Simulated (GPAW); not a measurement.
# Si K-edge XANES of CaSi2 (P-3m1), part 2 of 3

What does one-electron theory with a core hole give for the Si K edge of CaSi2 (P-3m1)?

GPAW 26.7.0; X-ray absorption from dipole matrix elements to empty bands, plane-wave PAW LDA.

So far. Step 2 (Ground state of the crystal): The mesh shows no gap, so the system is treated as a metal and the core electron is put at the Fermi level (neutral cell). Step 3 (Spectrum without a core hole, Si atom 2): Main maxima below 24 eV (height): 1.8 eV (1.41), 4.3 eV (1.06), 5.7 eV (1.21), 7.5 eV (1.17), 11.2 eV (1.24) and 14.3 eV (0.96). A K edge sees empty p states on the absorber.

## (5) Spectrum with XCH, Si atom 2

The holes are 6.5 Å apart. In GPAW the data set carries the hole's charge, so charge=0 means a charged cell and charge=-1 a neutral one. The excited electron is kept in the cell, where it fills the lowest empty states and screens the hole. After the field has converged, empty bands are computed with the density fixed and the dipole matrix elements are summed.

xas.py

```python
import numpy as np
from ase import Atoms
from ase.parallel import parprint, paropen
from gpaw import GPAW, PW, FermiDirac, Mixer, MixerDif, setup_paths
from gpaw.test import gen
setup_paths.insert(0, '.')
gen('Si', name='fch1s', xcname='LDA', corehole=(1, 0, 1), write_xml=True)
from gpaw.mpi import world
world.barrier()

atoms = Atoms('Ca3Si6',
    cell=[[3.85, 0, 5.2],
     [-1.925, 3.3341978, 5.2],
     [-1.925, -3.3341978, 5.2]],
    scaled_positions=[[0, 0, 0],
     [0.33333333, 0.33333333, 0.33333333],
     [0.66666667, 0.66666667, 0.66666667],
     [0.53333333, 0.2, 0.86666667],
     [0.86666667, 0.53333333, 0.2],
     [0.2, 0.86666667, 0.53333333],
     [0.13333333, 0.46666667, 0.8],
     [0.46666667, 0.8, 0.13333333],
     [0.8, 0.13333333, 0.46666667]],
    pbc=True)
atoms.calc = calc = GPAW(legacy_gpaw=True, mode=PW(430, force_complex_dtype=True), xc='LDA', setups={3: 'fch1s'},
    kpts={'size': (4, 4, 4), 'gamma': True}, occupations=FermiDirac(0.1),
    charge=-1, mixer=Mixer(0.1, 5, 50), maxiter=150,
    convergence={'density': 0.0001, 'eigenstates': 1e-6}, txt='scf.txt')
energy = atoms.get_potential_energy() + calc.get_reference_energy()
ef = calc.get_fermi_level()
out = dict(energy=energy, fermi=ef, forces=atoms.get_forces().tolist())
parprint(f'all-electron energy {energy:.4f} eV, Fermi level {ef:.4f} eV')
ev = np.array([[calc.get_eigenvalues(k, s) for k in range(len(calc.get_ibz_k_points()))] for s in range(calc.get_number_of_spins())])
out['homo'], out['lumo'], out['counts'] = ev[ev < ef].max(), ev[ev > ef].min(), sorted(set((ev < ef).sum((0, 2)).tolist()))
out['filled'] = (ev[:, 0] < ef).sum(1).tolist()

from ase.units import Ha
from gpaw.xas import dipole_matrix_elements
nb = int(calc.get_number_of_electrons() / 2) + 122
top, nb = nb, nb + 8 + nb // 12
nscf = calc.fixed_density(kpts={'size': (5, 5, 5), 'gamma': True}, nbands=nb,
    convergence={'bands': top, 'eigenstates': 5e-3}, maxiter=60, txt='nscf.txt')
cell = atoms.cell.array
ops = [cell.T @ U.T @ np.linalg.inv(cell.T) for U in nscf.wfs.kd.symmetry.op_scc]
E = np.arange(-6, 34, 0.1)
fwhm = np.interp(E, [4, 25], [0.9, 3.5])
Y, X, zero, highest = 0, 0, 1e9, 1e9
for spin in range(nscf.get_number_of_spins()):
    wfs = nscf.wfs
    mine = wfs.bd.get_slice()  # this rank's bands
    A = dipole_matrix_elements(wfs.setups[3])
    eps = np.zeros((wfs.kd.nibzkpts, nb))
    d = np.zeros((3, A.shape[1], wfs.kd.nibzkpts, nb), complex)
    for kpt in wfs.kpt_u:
        if kpt.s == spin and 3 in kpt.P_ani:
            eps[kpt.k, mine] = kpt.eps_n * Ha
            d[:, :, kpt.k, mine] = (kpt.weight * wfs.nspins / 2) ** 0.5 * np.inner(A, kpt.P_ani[3])
    world.sum(eps)
    world.sum(d)
    T = np.einsum('amkn,bmkn->abkn', d, d.conj()).real
    T = sum(np.einsum('ai,ijkn,bj->abkn', R, T, R) for R in ops) / len(ops)
    empty = eps > ef
    zero, highest = min(zero, eps[empty].min()), min(highest, eps[:, top - 1].min())
    lines = [(eps, T, empty)] if spin == 0 else lines + [(eps, T, empty)]
for eps, T, empty in lines:
    f = np.einsum('aakn->akn', T).reshape(3, -1)
    x = eps.ravel() - zero
    w = np.interp(x, E, fwhm) / 2.35482
    g = np.exp(-0.5 * ((E[:, None] - x) / w) ** 2) / (w * (2 * np.pi) ** 0.5)
    Y = Y + (f * empty.ravel()) @ g.T
    X = X + (f * ~empty.ravel()) @ g.T
out.update(E=E.round(2).tolist(), xas=Y.tolist(), xes=X.tolist(), zero=zero, valid=highest - zero, nk=len(eps), nb=nb)
for i in range(0, len(E), 10):
    parprint(f'{E[i]:7.2f}', *(f'{v:10.3e}' for v in Y[:, i]))
import json
with paropen('out.json', 'w') as f:
    json.dump(out, f)
```

Command:

```
OMP_NUM_THREADS=1 mpirun -n 4 gpaw python xas.py
```

Numbers of over 12 decimals in the logs are rounded to 6 here.

Output:

```text
Input parameters:
  charge: -1
  convergence: {density: 0.0001,
                eigenstates: 1e-06}
  kpts: {gamma: True,
         size: (4, 4, 4)}
  maxiter: 150
  mixer: {backend: pulay,
          beta: 0.1,
          method: separate,
          nmaxold: 5,
          weight: 50}
  mode: {ecut: 430.0,
         force_complex_dtype: True,
         name: pw}
  occupations: {fixmagmom: False,
                name: fermi-dirac,
                width: 0.1}
  setups: {3: fch1s}

Initialize ...

[... PAW data sets ...]

Reference energy: -100697.926185  # eV

Spin-paired calculation

[... convergence settings ...]
Symmetries present (total): 1
  [... symmetry matrices ...]

64 k-points: 4 x 4 x 4 Monkhorst-Pack grid + [1/8,1/8,1/8]
36 k-points in the irreducible part of the Brillouin zone
       k-points in crystal coordinates                weights
   0:     0.00000000    0.00000000    0.00000000          1/64
   1:     0.00000000    0.00000000    0.25000000          2/64
   2:     0.00000000    0.00000000    0.50000000          1/64
   3:     0.00000000    0.25000000   -0.25000000          2/64
   4:     0.00000000    0.25000000    0.00000000          2/64
   5:     0.00000000    0.25000000    0.25000000          2/64
   6:     0.00000000    0.25000000    0.50000000          2/64
   7:     0.00000000    0.50000000    0.00000000          1/64
   8:     0.00000000    0.50000000    0.25000000          2/64
   9:     0.00000000    0.50000000    0.50000000          1/64
          ...
  35:     0.50000000    0.50000000    0.50000000          1/64

Wave functions: Plane wave expansion
  Cutoff energy: 430.000 eV
  Number of coefficients (min, max): 4037, 4080
  Pulay-stress correction: 0.000000 eV/Ang^3 (de/decut=0.000000)
  Using FFTW library
  Wavefunction extrapolation:
    Improved wavefunction reuse through dual PAW basis

Occupation numbers: Fermi-Dirac:
  width: 0.1000  # eV

Eigensolver
   Davidson(niter=2)

Densities:
  Coarse grid: 32*32*32 grid
  Fine grid: 64*64*64 grid
  Total Charge: 0.000000

Density mixing:
  Method: separate
  Backend: pulay
  Linear mixing parameter: 0.1
  old densities: 5
  Width of damping distribution: 1.1
  Damping of long wavelength oscillations: 50

[... Hamiltonian set-up ...]
Number of atoms: 9
Number of atomic orbitals: 39
Number of bands in calculation: 37
Number of valence electrons: 55
Bands to converge: occupied

... initialized

Initializing position-dependent things.

Density initialized from atomic densities
Creating initial wave functions:
  37 bands from LCAO basis set

             Ca

         Si       Si
              Si
            Si
        Si       Si

             Ca

             Ca

Atomic positions and initial magnetic moments

Positions:
   0 Ca     0.000000    0.000000    0.000000    ( 0.0000,  0.0000,  0.0000)
   1 Ca    -0.000000   -0.000000    5.200000    ( 0.0000,  0.0000,  0.0000)
   2 Ca    -0.000000   -0.000000   10.400000    ( 0.0000,  0.0000,  0.0000)
   3 Si    -0.000000   -2.222799    8.320000    ( 0.0000,  0.0000,  0.0000)
   4 Si     1.925000    1.111399    8.320000    ( 0.0000,  0.0000,  0.0000)
   5 Si    -1.925000    1.111399    8.320000    ( 0.0000,  0.0000,  0.0000)
   6 Si    -1.925000   -1.111399    7.280000    ( 0.0000,  0.0000,  0.0000)
   7 Si     0.000000    2.222799    7.280000    ( 0.0000,  0.0000,  0.0000)
   8 Si     1.925000   -1.111399    7.280000    ( 0.0000,  0.0000,  0.0000)

Unit cell:
           periodic     x           y           z      points  spacing
  1. axis:    yes    3.850000    0.000000    5.200000    32     0.1692
  2. axis:    yes   -1.925000    3.334198    5.200000    32     0.1692
  3. axis:    yes   -1.925000   -3.334198    5.200000    32     0.1692

  Lengths:   6.470124   6.470124   6.470124
  Angles:   62.037976  62.037976  62.037976

Effective grid spacing dv^(1/3) = 0.1828

iter:   1   -58.775938
iter:   2   -57.284226   -0.77  -0.97
iter:   3   -56.006857   -0.96  -1.08
iter:   4   -56.044433   -1.55  -1.29
iter:   5   -56.100099   -1.90  -1.44
iter:   6   -56.105384   -2.19  -1.97
iter:   7   -56.067376   -2.76  -2.12
iter:   8   -56.068012   -3.42  -2.44
iter:   9   -56.065420c  -3.64  -2.49
iter:  10   -56.065186c  -4.18  -2.87
iter:  11   -56.065330c  -4.60  -3.17
iter:  12   -56.065127c  -4.99  -3.26
iter:  13   -56.065139c  -5.45  -3.56
iter:  14   -56.065155c  -5.89  -3.62
iter:  15   -56.065147c  -6.20c -3.71
iter:  16   -56.065166c  -6.38c -3.81
iter:  17   -56.065158c  -6.83c -3.99
iter:  18   -56.065152c  -7.04c -4.17c

Converged after 18 iterations.

Dipole moment: (-0.054742, -0.050697, 0.361379) |e|*Ang

Energy contributions relative to reference atoms: (reference = -100697.926185)

Kinetic:        +39.837930
Potential:      -31.098808
External:        +0.000000
XC:             -62.873916
Entropy (-ST):   -0.107712
Local:           -1.876503
SIC:             +0.000000
--------------------------
Free energy:    -56.119008
Extrapolated:   -56.065152

Showing only first 2 kpts
 Kpt  Band  Eigenvalues  Occupancy
  0    25      4.55467    2.00000
  0    26      4.55467    2.00000
  0    27      6.45656    0.35695
  0    28      6.45656    0.35695

  1    25      4.00359    2.00000
  1    26      4.25361    2.00000
  1    27      6.75456    0.02183
[...]
Fermi level: 6.30389

No gap
No difference between direct/indirect transitions

Forces in eV/Ang:
  0 Ca   -0.02994   -0.03100   -0.18264
  1 Ca   -0.01188    0.04143   -0.18264
  2 Ca    0.04182   -0.01043   -0.18264
  3 Si    0.00000    0.00000   -0.72274
  4 Si   -0.00000   -0.00000   -0.68139
  5 Si   -0.00000   -0.00000   -0.71324
  6 Si    0.14496   -0.07349    0.88803
  7 Si   -0.00883    0.16228    0.88803
  8 Si   -0.13612   -0.08879    0.88803
Scalar-relativistic atomic LDA calculation for Si (Silicon, Z=14)
Core hole in 1s state (1s occupation: 1.0)
450 radial gridpoints.
|------------------------------------------------|
|------------------------------------------------|
[... the atom generator's iteration count ...]

Energy contributions:
-------------------------
Kinetic:     +220.780583
XC:           -16.024777
Potential:   -425.439960
-------------------------
Total:       -220.684154

state      eigenvalue         ekin         rmax
-----------------------------------------------
1s^1.0 :   -70.908741    95.421565        0.072
2s^2.0 :    -6.456485    14.802915        0.434
2p^6.0 :    -4.992185    14.606350        0.356
3s^2.0 :    -0.832237     2.282916        1.576
3p^2.0 :    -0.531202     1.774628        1.742
-----------------------------------------------
(units: Bohr and Hartree)

Generating PAW setup
Kinetic energy of the core from tauc = 213.098295
Cutoffs:
rc(s)=2.000
rc(p)=2.000
rc(d)=2.000
rc(vbar)=1.800
rc(comp)=2.000
rc(nct)=2.000

Kinetic energy of the core states: 212.665494
Charge: 1.0
Core electrons: 9.0
Valence electrons: 4.0
Pseudo-core charge: 0.076274
Shape function alpha=2.500
Pseudo-electron charge 4.459138
state    eigenvalue         norm
--------------------------------
3s(2) :    -0.832237     1.189334
*s    :     0.167763
3p(2) :    -0.531202     1.002098
*p    :     0.468798
*d    :     0.000000
--------------------------------

Diagonalizing with gridspacing h=0.050

state   all-electron     PAW
-------------------------------
3s:      -0.832237    -0.832487
3p:      -0.531202    -0.531501
*d:                   -0.147046
*f:                   -0.019078
-------------------------------
all-electron energy -100753.9913 eV, Fermi level 6.3039 eV
[...]
31.00  3.755e-06  3.753e-06  4.244e-06
  32.00  3.355e-06  3.353e-06  4.016e-06
  33.00  3.059e-06  3.068e-06  3.643e-06
```

Run time: 90 s. Hardware: 4 MPI ranks of Intel Xeon 6975P-C (Granite Rapids), shared host; peak memory 0.55 GiB.

The Si K spectrum, Si atom 2, excited-electron core hole (neutral cell) (energy from the lowest empty level; intensity scaled to a mean of 1 over the first 20 eV; polarised curves are means over the symmetry-equivalent atoms):

```csv
E (eV),isotropic,ε ⊥ c,ε ∥ c
-2.0,0.00,0.00,0.00
-1.4,0.00,0.00,0.00
-0.8,0.02,0.02,0.02
-0.2,0.37,0.38,0.35
0.4,1.34,1.42,1.19
1.0,1.77,1.90,1.50
1.6,1.45,1.58,1.19
2.2,0.95,1.08,0.69
2.8,0.86,0.96,0.66
3.4,1.11,1.11,1.13
4.0,1.36,1.29,1.50
4.6,1.25,1.10,1.56
5.2,1.25,1.07,1.60
5.8,1.16,1.10,1.26
6.4,1.10,1.13,1.05
7.0,1.08,1.10,1.03
7.6,1.06,1.09,1.02
8.2,1.10,1.16,0.97
8.8,1.05,1.16,0.82
9.4,1.00,1.12,0.76
10.0,1.04,1.14,0.86
10.6,1.06,1.11,0.96
11.2,0.98,1.00,0.94
11.8,0.88,0.90,0.84
12.4,0.81,0.83,0.78
13.0,0.78,0.79,0.77
13.6,0.78,0.77,0.79
14.2,0.79,0.77,0.82
14.8,0.79,0.78,0.82
15.4,0.79,0.79,0.79
16.0,0.77,0.78,0.75
16.6,0.74,0.77,0.70
17.2,0.74,0.77,0.68
17.8,0.76,0.80,0.69
18.4,0.80,0.84,0.73
19.0,0.83,0.87,0.75
19.6,0.84,0.88,0.77
20.2,0.83,0.86,0.79
20.8,0.82,0.82,0.82
21.4,0.81,0.78,0.86
22.0,0.79,0.74,0.89
22.6,0.76,0.69,0.90
23.2,0.72,0.64,0.87
23.8,0.68,0.60,0.83
24.4,0.64,0.57,0.78
25.0,0.62,0.57,0.73
25.6,0.62,0.58,0.70
26.2,0.64,0.62,0.69
26.8,0.67,0.67,0.69
27.4,0.71,0.71,0.70
28.0,0.74,0.76,0.72
```

Main maxima below 24 eV (height): 1.0 eV (1.77), 3.9 eV (1.36), 8.2 eV (1.10), 10.4 eV (1.06) and 19.6 eV (0.84). 

The total-energy difference is 1843.49 eV. One term is added: -14.86 eV, since the hole is spin-paired here and a spin-polarised one costs that much less in the free atom (computed apart). The photon energy is then 1828.63 eV. The tabulated edge of the element is 1839 eV. The functional leaves an error in such absolute values: in the free atom LDA prices this hole 7.8 eV below PBE (computed apart), and PBE is itself good to a few eV.

## (6) Cell without a hole, the energy reference

The cell and mesh change for the next run, so it gets a reference energy of its own.

scf.py

```python
import numpy as np
from ase import Atoms
from ase.parallel import parprint, paropen
from gpaw import GPAW, PW, FermiDirac, Mixer, MixerDif, setup_paths
from gpaw.test import gen
setup_paths.insert(0, '.')
gen('Si', name='nch1s', xcname='LDA', corehole=(1, 0, 0), write_xml=True)
from gpaw.mpi import world
world.barrier()

atoms = Atoms('CaSi2',
    cell=[[3.85, 0, 0],
     [-1.925, 3.3341978, 0],
     [0, 0, 5.2]],
    scaled_positions=[[0, 0, 0],
     [0.66666667, 0.33333333, 0.6],
     [0.33333333, 0.66666667, 0.4]],
    pbc=True)
atoms.calc = calc = GPAW(legacy_gpaw=True, mode=PW(430, force_complex_dtype=True), xc='LDA', setups={1: 'nch1s'},
    kpts={'size': (7, 7, 4), 'gamma': True}, occupations=FermiDirac(0.1),
    charge=0, mixer=Mixer(0.1, 5, 50), maxiter=150,
    convergence={'density': 0.0001, 'eigenstates': 1e-6}, txt='scf.txt')
energy = atoms.get_potential_energy() + calc.get_reference_energy()
ef = calc.get_fermi_level()
out = dict(energy=energy, fermi=ef, forces=atoms.get_forces().tolist())
parprint(f'all-electron energy {energy:.4f} eV, Fermi level {ef:.4f} eV')
ev = np.array([[calc.get_eigenvalues(k, s) for k in range(len(calc.get_ibz_k_points()))] for s in range(calc.get_number_of_spins())])
out['homo'], out['lumo'], out['counts'] = ev[ev < ef].max(), ev[ev > ef].min(), sorted(set((ev < ef).sum((0, 2)).tolist()))
out['filled'] = (ev[:, 0] < ef).sum(1).tolist()
import json
with paropen('out.json', 'w') as f:
    json.dump(out, f)
```

Command:

```
OMP_NUM_THREADS=1 mpirun -n 4 gpaw python scf.py
```

Output:

```text
Input parameters:
  convergence: {density: 0.0001,
                eigenstates: 1e-06}
  kpts: {gamma: True,
         size: (7, 7, 4)}
  maxiter: 150
  mixer: {backend: pulay,
          beta: 0.1,
          method: separate,
          nmaxold: 5,
          weight: 50}
  mode: {ecut: 430.0,
         force_complex_dtype: True,
         name: pw}
  occupations: {fixmagmom: False,
                name: fermi-dirac,
[...]
--------------------------------
3s(2) :    -0.399754     1.114161
*s    :     0.600246
3p(2) :    -0.152955     1.005401
*p    :     0.847045
*d    :     0.000000
--------------------------------

Diagonalizing with gridspacing h=0.050

state   all-electron     PAW
-------------------------------
3s:      -0.399754    -0.399911
3p:      -0.152955    -0.153089
*d:                    0.032715
*f:                    0.069217
-------------------------------
all-electron energy -34199.1591 eV, Fermi level 5.9690 eV
[key lines of the parts left out:]
Converged after 13 iterations.
Dipole moment: (0.000000, -0.000000, 0.000000) |e|*Ang
Free energy:    -15.326861
Fermi level: 5.96898
```

Run time: 4.5 s. Hardware: 4 MPI ranks; peak memory 0.18 GiB.

[end of part 2 of 3]

[Banner, clock and machine lines of the logs are left out without a mark of their own.]

[Logs are printed without paths, hosts, clocks, repeated set-up lines and the standing remarks that a program may print on its own settings, such as how far it seeks lower states.]

[Hosts, paths, dates, database ids (printed as entryN), source tags and the programs' standing remarks are cut or masked in the printed files.]

[Lists of maxima count a maximum above −3 eV only where it reaches 4 % of the highest in the window and stands out from its surroundings by 2 % of it (1.5 % where it reaches 55 %); shoulders and weaker maxima are passed over, and of the rest the first, up to two pre-edge ones and the few strongest are named.]
